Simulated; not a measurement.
## Sn2Pt (Fm-3m): from the cell to its phonons

Symmetry: Fm-3m, No. 225, cubic system. The conventional cell has a = 6.454 Å, b = 6.454 Å, c = 6.454 Å, α = 90.00°, β = 90.00°, γ = 90.00°. Nearest to Sn lie 4 Pt at 2.79 Å. Nearest to Pt lie 8 Sn at 2.79 Å. Farther neighbours are not listed.

```yaml
method: DFT PBEsol, scalar-relativistic, plane waves, PAW; PAW set soft_1
program: unnamed code
settings_of_one_run: cutoff 420 eV, 12×12×12 k-mesh, 4×4×4 q-mesh, Methfessel-Paxton occupations, smearing width 0.2 eV, PAW set soft 1
cost: 2 runs, 10 min in all on 4 threads of Intel Xeon Platinum 8488C (Sapphire Rapids), shared host (the runs of this entry)
notes: The database entry behind the starting cell differs from later determinations by our own check (0.1 to 0.3 % short, probably kX units). The program’s warnings: eigensolver not converged and phonon interpolation lacks quadrupole term. With no gap, or one that is small against the smearing, the frequencies hang on the k mesh and the smearing, most of all near Kohn anomalies. Spin-orbit coupling is left out, which can matter for the heavy elements here. The PAW files were made for PBE and serve the other functionals too. A phonon run warned that its eigensolver left some bands unconverged in a pass. These are harmonic frequencies at zero temperature: anharmonic shifts, linewidths and thermal expansion are left out.
space_group_within_0p01_a: Fm-3m
volume_per_atom: 22.4 Å³
electronic_character: no gap on this mesh
highest_optical_mode_at_the_zone_centre_no_lo_to_term: 139 cm⁻¹
lowest_optical_zone_centre_mode: 131 cm⁻¹
lowest_mode_on_the_q_mesh_acoustic_modes_at_gamma_apart: 34.8 cm⁻¹
highest_frequency_on_the_path_or_at_a_solved_wavevector: 180 cm⁻¹
zero_point_energy_per_atom: 20.6 meV
heat_capacity_at_300_k: 24.3 J/(mol atoms K)
vibrational_entropy_at_300_k: 43.1 J/(mol atoms K)
debye_temperature_second_moment: 219 K
imaginary_modes_on_the_4x4x4_q_mesh: none
```

The structure is a minimum as far as tested: no mode is imaginary at the 8 irreducible wavevectors of the 4×4×4 mesh, and the softest away from the acoustic zeros lies at 35 cm⁻¹. The optical modes at Γ span 131 to 139 cm⁻¹.

[Logs are printed without paths, hosts, clocks, repeated set-up lines and the standing remarks that a program may print on its own settings, such as how far it seeks lower states.]

[Hosts, paths, dates, database ids (printed as entryN), source tags and the programs' standing remarks are cut or masked in the printed files.]
